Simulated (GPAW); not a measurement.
### WS2 (Tungstenite): optical spectrum from first principles

Symmetry: P6_3/mmc, No. 194, hexagonal system. Conventional cell: a = 3.180 Å, b = 3.180 Å, c = 12.500 Å, α = 90.00°, β = 90.00°, γ = 120.00°. Nearest to W lie 6 S at 2.41 Å. Nearest to S lie 3 W at 2.41 Å. Farther neighbours and most contacts between anions are not listed.

```xyz
6
Lattice="3.1800 0.0000 0.0000 -1.5900 2.7540 0.0000 0.0000 0.0000 12.5000" Properties=species:S:1:pos:R:3 pbc="T T T"
W     1.5900    0.9180    9.3750
W     0.0000    1.8360    3.1250
S     1.5900    0.9180    4.6875
S     0.0000    1.8360   10.9375
S     1.5900    0.9180    1.5625
S     0.0000    1.8360    7.8125
```

```yaml
method: DFT, PBE, plane-wave PAW (GPAW data sets), scalar-relativistic, RPA, optical limit (and 2 further levels or steps)
program: GPAW 26.7.0
settings_of_one_run: response mesh 12×12×6, line width 0.1 eV, local field cutoff 30 eV, cutoff 450 eV, RPA kernel
cost: 3 runs, 15 min in all on 1 thread of Arm Neoverse N1, shared host (the runs of this entry)
notes: The database entry behind the starting cell differs from later determinations by our own check (an axis about 1.4 % long against later determinations). In this version of GPAW the matrix elements of the optical limit are incomplete, which can lower ε − 1 by up to a tenth where first-row anions or d states rule, and shift it by more in d metals. Excitons and phonon-assisted transitions are missing; PBE gaps are as a rule too small, which pulls the onset down and ε∞ up. Distinct maxima of Im ε, read by a parabola through the highest points, lie at 2.51 eV (13), 2.99 eV (17), 4.64 eV (14) and 5.96 eV (9.2) for E ∥ x. Spin-orbit coupling is left out although heavy atoms are present.
electronic_dielectric_constant_eps_infinity_mean_over_x_y_and_z_by_symmetry_where_fewer_were_run_rpa: 10.0
main_peak_of_im_epsilon_first_axis: 2.99 eV
```

At this level (PBE, RPA) WS2 has a mean ε∞ = 10.0 and n = 3.62 at 1550 nm (E ∥ x), and Im ε peaks at 3.0 eV (E ∥ x). On the mesh the gap is 1.05 eV and the least direct gap 1.74 eV, so on this mesh the band edges lie at different points.

[Machine, clock and banner lines and Python warnings are left out of the logs.]

[Logs are printed without paths, hosts, clocks, repeated set-up lines and the standing remarks that a program may print on its own settings, such as how far it seeks lower states.]

[Hosts, paths, dates, database ids (printed as entryN), source tags and the programs' standing remarks are cut or masked in the printed files.]
